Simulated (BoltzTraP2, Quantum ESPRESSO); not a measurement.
# Strain and the band edges of KF

What does a small strain do to the gap and valleys of KF? The cell was relaxed beforehand at this level; its volume lies 15.4 % under that of the starting entry.

Calculated with Quantum ESPRESSO 7.5; DFT LDA, scalar-relativistic, plane waves, GBRV ultrasoft pseudopotentials.

### Step 1. Set-up

Symmetry: Pm-3m, No. 221, cubic system. The conventional cell has a = 3.083 Å, b = 3.083 Å, c = 3.083 Å, α = 90.00°, β = 90.00°, γ = 90.00°. Nearest to K lie 8 F at 2.67 Å. Nearest to F lie 8 K at 2.67 Å. Farther neighbours and most contacts between anions are not listed.

### Step 2. Ground state

The self-consistent density of the unstrained cell, on which its band runs build.

scf.in

```
&control
   calculation = 'scf'
   prefix = 'x'
   outdir = './tmp'
   pseudo_dir = './pseudo'
   tprnfor = .true.
   tstress = .true.
/
&system
   ibrav = 0
   nat = 2
   ntyp = 2
   ecutwfc = 45.0
   ecutrho = 270.0
   occupations = 'fixed'
   nbnd = 10
/
&electrons
   conv_thr = 1.0d-12
   mixing_beta = 0.7
   electron_maxstep = 100
/
ATOMIC_SPECIES
 K      39.0983  K.upf
 F      18.9984  F.upf
CELL_PARAMETERS angstrom
     3.082856486    0.000000000    0.000000000
     0.000000000    3.082856486    0.000000000
     0.000000000    0.000000000    3.082856486
ATOMIC_POSITIONS crystal
 K      0.000000000   0.000000000   0.000000000
 F      0.500000000   0.500000000   0.500000000
K_POINTS automatic
 6 6 6 0 0 0
```

Command:

```sh
$ OMP_NUM_THREADS=1 mpirun -n 4 pw.x -nk 4 -in scf.in > scf.out
```

Output:

```text
Program PWSCF v.7.5

     This program is part of the open-source Quantum ESPRESSO suite
     for quantum simulation of materials; please cite
         "P. Giannozzi et al., J. Phys.:Condens. Matter 21 395502 (2009);
         "P. Giannozzi et al., J. Phys.:Condens. Matter 29 465901 (2017);
         "P. Giannozzi et al., J. Chem. Phys. 152 154105 (2020);
     in publications or presentations arising from this work. More details at

     Message from routine setup:
[...]
Total force =     0.000000     Total SCF correction =     0.000000

     Computing stress (Cartesian axis) and pressure

          total   stress  (Ry/bohr**3)                   (kbar)     P=       -3.51
  -0.00002387   0.00000000   0.00000000           -3.51        0.00        0.00
   0.00000000  -0.00002387   0.00000000            0.00       -3.51        0.00
   0.00000000   0.00000000  -0.00002387            0.00        0.00       -3.51

     Writing all to output data dir ./tmp/x.save/ :
     XML data file, charge density, pseudopotentials, collected wavefunctions

   JOB DONE.
[key lines of the parts left out:]
!    total energy              =    -105.76281180 Ry
convergence has been achieved in  10 iterations
```

Wall time 1.8 s (4 MPI ranks of Arm Neoverse V2, shared host); peak memory 0.08 GiB.

A gap read on the k-mesh alone can miss the band edges.

This step gave:

```
free energy                  : -1438.9764 eV
energy per atom              : -719.4882 eV
volume per atom              : 14.65 Å³
pressure                     : -0.351 GPa
gap on the ground-state mesh : 7.205 eV
```

At this level the gap is 7.21 eV on the k-mesh of the self-consistent run, which can miss the band edges.

### Step 3. Curvature at the band edges

The curvature is taken from levels at small steps around each extremum, in 13 directions and at two step lengths.

bands.in

```
&control
  verbosity = 'high'
   calculation = 'bands'
   prefix = 'x'
   outdir = './tmp'
   pseudo_dir = './pseudo'
/
&system
  nbnd = 16
   ibrav = 0
   nat = 2
   ntyp = 2
   ecutwfc = 45.0
   ecutrho = 270.0
   occupations = 'fixed'
/
&electrons
  diago_full_acc = .true.
  diago_thr_init = 1.0d-9
   conv_thr = 1.0d-12
   mixing_beta = 0.7
   electron_maxstep = 100
/
ATOMIC_SPECIES
 K      39.0983  K.upf
 F      18.9984  F.upf
CELL_PARAMETERS angstrom
     3.082856486    0.000000000    0.000000000
     0.000000000    3.082856486    0.000000000
     0.000000000    0.000000000    3.082856486
ATOMIC_POSITIONS crystal
 K      0.000000000   0.000000000   0.000000000
 F      0.500000000   0.500000000   0.500000000
K_POINTS crystal
 159
   0.000000000  0.000000000  0.000000000 1
   0.003925215  0.000000000  0.000000000 1
   0.000000000  0.003925215  0.000000000 1
   0.000000000  0.000000000  0.003925215 1
   0.002775546  0.002775546  0.000000000 1
   0.002775546 -0.002775546  0.000000000 1
   0.002775546  0.000000000  0.002775546 1
   0.002775546  0.000000000 -0.002775546 1
      [... 151 more points cut here ...]
```

Command:

```sh
$ OMP_NUM_THREADS=1 mpirun -n 4 pw.x -nk 4 -in bands.in > bands.out
```

Output:

```text
[banner, memory and clock lines left out]
Program PWSCF v.7.5

     Atomic positions and unit cell read from directory:
     ./tmp/x.save/

     Message from routine setup:
     using ibrav=0 with symmetry is DISCOURAGED, use correct ibrav instead

     G-vector sticks info

     bravais-lattice index     =            0
     lattice parameter (alat)  =       5.8258  a.u.
     unit-cell volume          =     197.7227 (a.u.)^3
     number of atoms/cell      =            2
     number of atomic types    =            2
     number of electrons       =        16.00
[...]
k = 0.0039 0.0000 0.0000 (  1021 PWs)   bands (ev):

   -22.5305 -14.9165  -5.4694  -5.4692  -5.4692   3.7107   3.7110   3.7110
[...]
k = 0.0000 0.0039 0.0000 (  1021 PWs)   bands (ev):

[...]
k = 0.0000 0.0000 0.0039 (  1021 PWs)   bands (ev):

[...]
[... levels at further points cut ...]
          k = 0.0085-0.0085-0.0085 (  1021 PWs)   bands (ev):

   -22.5300 -14.9167  -5.4701  -5.4701  -5.4690   3.7076   3.7102   3.7102
    10.9245  11.9748  11.9748  18.4486  18.4486  18.4514  26.5059  26.5059

     XML data file, pseudopotentials, collected wavefunctions
```

Run time: 6.7 s. Hardware: 4 MPI ranks; peak memory 0.09 GiB.

This step gave:

| Property | Result |
| --- | --- |
| gap | 7.205 eV |
| least direct gap at the extrema | 7.206 eV |

Principal masses from central differences at 0.008 and 0.03 1/Å; none where several bands meet, where no mass tensor could be fitted or where the gap at the point is too small for a parabola; 0.04 and 0.08 1/Å away from Γ, where the plane-wave count jumps with k. Band extrema:

```tsv
band	point	k1	k2	k3	valleys in the zone	degeneracy	E - E_VBM (eV)	direct gap there (eV)	m1 (m_e)	m2 (m_e)	m3 (m_e)	DOS mass of one valley (m_e)	conductivity mass (m_e)	non-parabolicity (1/eV)
conduction	Γ	0	0	0	1	1	7.205	7.206	0.483	0.483	0.483	0.483	0.483	-
valence	M	0	0.5	0.5	3	1	0	8.732	0.935	6.71	6.71	3.48	2.19	-
valence	Γ	0	0	0	1	3	-0.0011	7.206	-	-	-	-	-	-
```

The refined gap is 7.205 eV, within a few meV of the value on the ground-state mesh.

### Step 4. Ground state of the strained cell: uniform, +1 %

Uniform scaling of the cell gives the volume potentials and the stiffness against it.

The cell differs from the one that the last finished run ended in (a 3.083 → 3.114 Å, b 3.083 → 3.114 Å, c 3.083 → 3.114 Å).

scf.in, as its differences from that of step 2:

```diff
@@ -18,3 +18,3 @@
 &electrons
-   conv_thr = 1.0d-12
+   conv_thr = 1.0d-10
    mixing_beta = 0.7
@@ -26,5 +26,5 @@
 CELL_PARAMETERS angstrom
-     3.082856486    0.000000000    0.000000000
-     0.000000000    3.082856486    0.000000000
-     0.000000000    0.000000000    3.082856486
+     3.113685051    0.000000000    0.000000000
+     0.000000000    3.113685051    0.000000000
+     0.000000000    0.000000000    3.113685051
 ATOMIC_POSITIONS crystal
```

Command:

```sh
$ OMP_NUM_THREADS=1 mpirun -n 4 pw.x -nk 4 -in scf.in > scf.out
```

Output:

```text
[banner, memory and clock lines left out]
Program PWSCF v.7.5

     Message from routine setup:
     using ibrav=0 with symmetry is DISCOURAGED, use correct ibrav instead

     G-vector sticks info

     bravais-lattice index     =            0
     lattice parameter (alat)  =       5.8840  a.u.
     unit-cell volume          =     203.7139 (a.u.)^3
     number of atoms/cell      =            2
     number of atomic types    =            2
     number of electrons       =        16.00
[...]
atom    2 type  2   force =     0.00000000    0.00000000    0.00000000

     Total force =     0.000000     Total SCF correction =     0.000000

     Computing stress (Cartesian axis) and pressure

          total   stress  (Ry/bohr**3)                   (kbar)     P=      -17.98
  -0.00012225   0.00000000   0.00000000          -17.98        0.00        0.00
   0.00000000  -0.00012225   0.00000000            0.00      -17.98        0.00
   0.00000000   0.00000000  -0.00012225            0.00        0.00      -17.98

     XML data file, charge density, pseudopotentials, collected wavefunctions
[key lines of the parts left out:]
!    total energy              =    -105.76252626 Ry
convergence has been achieved in   9 iterations
```

Run time: 1.8 s. Hardware: 4 MPI ranks; peak memory 0.4 GiB; 6.7 s of CPU time.

The run ends at a pressure of -1.80 GPa.

### Step 5. Strained cell: uniform, +1 %

The levels at the band extrema in this cell.

bands.in

```
&control
  verbosity = 'high'
   calculation = 'bands'
   prefix = 'x'
   outdir = './tmp'
   pseudo_dir = './pseudo'
/
&system
  nbnd = 14
   ibrav = 0
   nat = 2
   ntyp = 2
   ecutwfc = 45.0
   ecutrho = 270.0
   occupations = 'fixed'
/
&electrons
  diago_full_acc = .true.
  diago_thr_init = 1.0d-9
   conv_thr = 1.0d-10
   mixing_beta = 0.7
   electron_maxstep = 100
/
ATOMIC_SPECIES
 K      39.0983  K.upf
 F      18.9984  F.upf
CELL_PARAMETERS angstrom
     3.113685051    0.000000000    0.000000000
     0.000000000    3.113685051    0.000000000
     0.000000000    0.000000000    3.113685051
ATOMIC_POSITIONS crystal
 K      0.000000000   0.000000000   0.000000000
 F      0.500000000   0.500000000   0.500000000
K_POINTS crystal
 4
   0.000000000  0.000000000  0.000000000 1
   0.000000000  0.500000000  0.500000000 1
   0.500000000  0.000000000  0.500000000 1
   0.500000000  0.500000000  0.000000000 1
```

Command:

```sh
$ OMP_NUM_THREADS=1 mpirun -n 4 pw.x -nk 4 -in bands.in > bands.out
```

Output:

```text
[banner, memory and clock lines left out]
Program PWSCF v.7.5

     Atomic positions and unit cell read from directory:
     ./tmp/x.save/

     Message from routine setup:
     using ibrav=0 with symmetry is DISCOURAGED, use correct ibrav instead

     G-vector sticks info

     bravais-lattice index     =            0
     lattice parameter (alat)  =       5.8840  a.u.
     unit-cell volume          =     203.7139 (a.u.)^3
     number of atoms/cell      =            2
     number of atomic types    =            2
     number of electrons       =        16.00
[...]
10.3776  11.6681  11.6681  17.9867  17.9867  17.9867

          k = 0.0000 0.5000 0.5000 (  1024 PWs)   bands (ev):

   -22.4474 -15.0806  -7.0097  -7.0097  -5.5423   2.7985   2.7985   3.4316
    12.0808  12.6675  15.7436  15.7436  18.9067  18.9067

          k = 0.5000 0.0000 0.5000 (  1024 PWs)   bands (ev):

   -22.4474 -15.0806  -7.0097  -7.0097  -5.5423   2.7985   2.7985   3.4316
    12.0808  12.6675  15.7436  15.7436  18.9067  18.9067

          k = 0.5000 0.5000 0.0000 (  1024 PWs)   bands (ev):

   -22.4474 -15.0806  -7.0097  -7.0097  -5.5423   2.7985   2.7985   3.4316
    12.0808  12.6675  15.7436  15.7436  18.9067  18.9067

     XML data file, pseudopotentials, collected wavefunctions
```

Run time: 0.96 s. Hardware: 4 MPI ranks; peak memory 0.4 GiB.

From the highest filled level of the list; bands 1 to 8 are filled. Levels at the listed points:

```tsv
k1	k2	k3	band 6 (eV)	band 7 (eV)	band 8 (eV)	band 9 (eV)	band 10 (eV)	band 11 (eV)
0	0	0	-0.0132	-0.0132	-0.0132	6.946	8.236	8.236
0	0.5	0.5	-0.6331	-0.6331	0	8.649	9.236	12.31
0.5	0	0.5	-0.6331	-0.6331	0	8.649	9.236	12.31
0.5	0.5	0	-0.6331	-0.6331	0	8.649	9.236	12.31
```

### Step 6. Ground state of the strained cell: uniform, -1 %

The same strain reversed: the difference of the two runs gives the linear term.

The cell differs from the one that the last finished run ended in (a 3.114 → 3.052 Å, b 3.114 → 3.052 Å, c 3.114 → 3.052 Å).

scf.in, as its differences from that of step 4:

```diff
@@ -26,5 +26,5 @@
 CELL_PARAMETERS angstrom
-     3.113685051    0.000000000    0.000000000
-     0.000000000    3.113685051    0.000000000
-     0.000000000    0.000000000    3.113685051
+     3.052027921    0.000000000    0.000000000
+     0.000000000    3.052027921    0.000000000
+     0.000000000    0.000000000    3.052027921
 ATOMIC_POSITIONS crystal
```

Command:

```sh
$ OMP_NUM_THREADS=1 mpirun -n 4 pw.x -nk 4 -in scf.in > scf.out
```

Output:

```text
[banner, memory and clock lines left out]
Program PWSCF v.7.5

     Message from routine setup:
     using ibrav=0 with symmetry is DISCOURAGED, use correct ibrav instead

     G-vector sticks info

     bravais-lattice index     =            0
     lattice parameter (alat)  =       5.7675  a.u.
     unit-cell volume          =     191.8501 (a.u.)^3
     number of atoms/cell      =            2
     number of atomic types    =            2
     number of electrons       =        16.00
[...]
atom    2 type  2   force =     0.00000000    0.00000000    0.00000000

     Total force =     0.000000     Total SCF correction =     0.000000

     Computing stress (Cartesian axis) and pressure

          total   stress  (Ry/bohr**3)                   (kbar)     P=       13.64
   0.00009271   0.00000000   0.00000000           13.64        0.00        0.00
   0.00000000   0.00009271   0.00000000            0.00       13.64        0.00
   0.00000000   0.00000000   0.00009271            0.00        0.00       13.64

     XML data file, charge density, pseudopotentials, collected wavefunctions
[key lines of the parts left out:]
!    total energy              =    -105.76246533 Ry
convergence has been achieved in  10 iterations
```

Wall time 1.8 s (4 MPI ranks); peak memory 0.4 GiB.

The run ends at a pressure of 1.36 GPa.

### Step 7. Strained cell: uniform, -1 %

bands.in, as its differences from that of step 5:

```diff
@@ -27,5 +27,5 @@
 CELL_PARAMETERS angstrom
-     3.113685051    0.000000000    0.000000000
-     0.000000000    3.113685051    0.000000000
-     0.000000000    0.000000000    3.113685051
+     3.052027921    0.000000000    0.000000000
+     0.000000000    3.052027921    0.000000000
+     0.000000000    0.000000000    3.052027921
 ATOMIC_POSITIONS crystal
```

Command:

```sh
$ OMP_NUM_THREADS=1 mpirun -n 4 pw.x -nk 4 -in bands.in > bands.out
```

Output:

```text
[banner, memory and clock lines left out]
Program PWSCF v.7.5

     Atomic positions and unit cell read from directory:
     ./tmp/x.save/

     Message from routine setup:
     using ibrav=0 with symmetry is DISCOURAGED, use correct ibrav instead

     G-vector sticks info

     bravais-lattice index     =            0
     lattice parameter (alat)  =       5.7675  a.u.
     unit-cell volume          =     191.8501 (a.u.)^3
     number of atoms/cell      =            2
     number of atomic types    =            2
     number of electrons       =        16.00
[...]
11.4861  12.2849  12.2849  18.9385  18.9385  18.9385

          k = 0.0000 0.5000 0.5000 (   992 PWs)   bands (ev):

   -21.6922 -14.5679  -6.4155  -6.4155  -4.7067   3.3852   3.3852   4.0056
    12.8222  13.4597  16.5597  16.5597  20.2721  20.2721

          k = 0.5000 0.0000 0.5000 (   992 PWs)   bands (ev):

   -21.6922 -14.5679  -6.4155  -6.4155  -4.7067   3.3852   3.3852   4.0056
    12.8222  13.4597  16.5597  16.5597  20.2721  20.2721

          k = 0.5000 0.5000 0.0000 (   992 PWs)   bands (ev):

   -21.6922 -14.5679  -6.4155  -6.4155  -4.7067   3.3852   3.3852   4.0056
    12.8222  13.4597  16.5597  16.5597  20.2721  20.2721

     XML data file, pseudopotentials, collected wavefunctions
```

Run time: 0.96 s. Hardware: 4 MPI ranks; peak memory 0.4 GiB.

From the highest filled level of the list; bands 1 to 8 are filled. Levels at the listed points:

```tsv
k1	k2	k3	band 6 (eV)	band 7 (eV)	band 8 (eV)	band 9 (eV)	band 10 (eV)	band 11 (eV)
0	0	0	0	0	0	7.468	8.266	8.266
0	0.5	0.5	-0.6334	-0.6334	-0.013	8.804	9.441	12.54
0.5	0	0.5	-0.6334	-0.6334	-0.013	8.804	9.441	12.54
0.5	0.5	0	-0.6334	-0.6334	-0.013	8.804	9.441	12.54
```

### Step 8. Ground state of the strained cell: along z, +1 %

A stretch along z lowers the symmetry: it can split degenerate edges and shift valleys on the z axis against those on x and y.

The cell differs from the one that the last finished run ended in (a 3.052 → 3.083 Å, b 3.052 → 3.083 Å, c 3.052 → 3.114 Å).

scf.in, as its differences from that of step 6:

```diff
@@ -26,5 +26,5 @@
 CELL_PARAMETERS angstrom
-     3.052027921    0.000000000    0.000000000
-     0.000000000    3.052027921    0.000000000
-     0.000000000    0.000000000    3.052027921
+     3.082856486    0.000000000    0.000000000
+     0.000000000    3.082856486    0.000000000
+     0.000000000    0.000000000    3.113685051
 ATOMIC_POSITIONS crystal
```

Command:

```sh
$ OMP_NUM_THREADS=1 mpirun -n 4 pw.x -nk 4 -in scf.in > scf.out
```

Output:

```text
[banner, memory and clock lines left out]
Program PWSCF v.7.5

     Message from routine setup:
     using ibrav=0 with symmetry is DISCOURAGED, use correct ibrav instead

     G-vector sticks info

     bravais-lattice index     =            0
     lattice parameter (alat)  =       5.8258  a.u.
     unit-cell volume          =     199.6999 (a.u.)^3
     number of atoms/cell      =            2
     number of atomic types    =            2
     number of electrons       =        16.00
[...]
atom    2 type  2   force =     0.00000000    0.00000000    0.00000000

     Total force =     0.000000     Total SCF correction =     0.000000

     Computing stress (Cartesian axis) and pressure

          total   stress  (Ry/bohr**3)                   (kbar)     P=       -8.57
  -0.00003622   0.00000000   0.00000000           -5.33        0.00        0.00
   0.00000000  -0.00003622   0.00000000            0.00       -5.33        0.00
   0.00000000   0.00000000  -0.00010243            0.00        0.00      -15.07

     XML data file, charge density, pseudopotentials, collected wavefunctions
[key lines of the parts left out:]
!    total energy              =    -105.76274288 Ry
convergence has been achieved in  12 iterations
```

Elapsed: 2.7 s, on 4 MPI ranks; peak memory 0.4 GiB.

The run ends at a pressure of -0.86 GPa.

### Step 9. Strained cell: along z, +1 %

bands.in, as its differences from that of step 7:

```diff
@@ -27,5 +27,5 @@
 CELL_PARAMETERS angstrom
-     3.052027921    0.000000000    0.000000000
-     0.000000000    3.052027921    0.000000000
-     0.000000000    0.000000000    3.052027921
+     3.082856486    0.000000000    0.000000000
+     0.000000000    3.082856486    0.000000000
+     0.000000000    0.000000000    3.113685051
 ATOMIC_POSITIONS crystal
```

Command:

```sh
$ OMP_NUM_THREADS=1 mpirun -n 4 pw.x -nk 4 -in bands.in > bands.out
```

Output:

```text
[banner, memory and clock lines left out]
Program PWSCF v.7.5

     Atomic positions and unit cell read from directory:
     ./tmp/x.save/

     Message from routine setup:
     using ibrav=0 with symmetry is DISCOURAGED, use correct ibrav instead

     G-vector sticks info

     bravais-lattice index     =            0
     lattice parameter (alat)  =       5.8258  a.u.
     unit-cell volume          =     199.6999 (a.u.)^3
     number of atoms/cell      =            2
     number of atomic types    =            2
     number of electrons       =        16.00
[...]
10.7345  11.8536  11.8837  18.2706  18.2706  18.3463

          k = 0.0000 0.5000 0.4950 (  1024 PWs)   bands (ev):

   -22.2073 -14.9172  -6.8434  -6.7798  -5.2637   2.9810   2.9994   3.6308
    12.3547  12.9106  16.0118  16.0900  19.3022  19.3301

          k = 0.5000 0.0000 0.4950 (  1024 PWs)   bands (ev):

   -22.2073 -14.9172  -6.8434  -6.7798  -5.2637   2.9810   2.9994   3.6308
    12.3547  12.9106  16.0118  16.0900  19.3022  19.3301

          k = 0.5000 0.5000 0.0000 (  1024 PWs)   bands (ev):

   -22.1906 -14.9075  -6.8226  -6.8226  -5.2854   2.9819   2.9819   3.5926
    12.2541  12.9548  15.9263  15.9263  19.4183  19.4183

     XML data file, pseudopotentials, collected wavefunctions
```

Wall time 0.96 s (4 MPI ranks); peak memory 0.4 GiB; 3.5 s of CPU time.

From the highest filled level of the list; bands 1 to 8 are filled. Levels at the listed points:

```tsv
k1	k2	k3	band 6 (eV)	band 7 (eV)	band 8 (eV)	band 9 (eV)	band 10 (eV)	band 11 (eV)
0	0	0	-0.0431	-0.0058	-0.0058	7.104	8.223	8.253
0	0.5	0.5	-0.6498	-0.6315	0	8.724	9.28	12.38
0.5	0	0.5	-0.6498	-0.6315	0	8.724	9.28	12.38
0.5	0.5	0	-0.649	-0.649	-0.0383	8.623	9.324	12.3
```

(Continued in part 2 of 2.)

[Launcher and loader lines and one remark on files are left out of these logs.]

[Logs are printed without paths, hosts, clocks, repeated set-up lines and the standing remarks that a program may print on its own settings, such as how far it seeks lower states.]

[Hosts, paths, dates, database ids (printed as entryN), source tags and the programs' standing remarks are cut or masked in the printed files.]
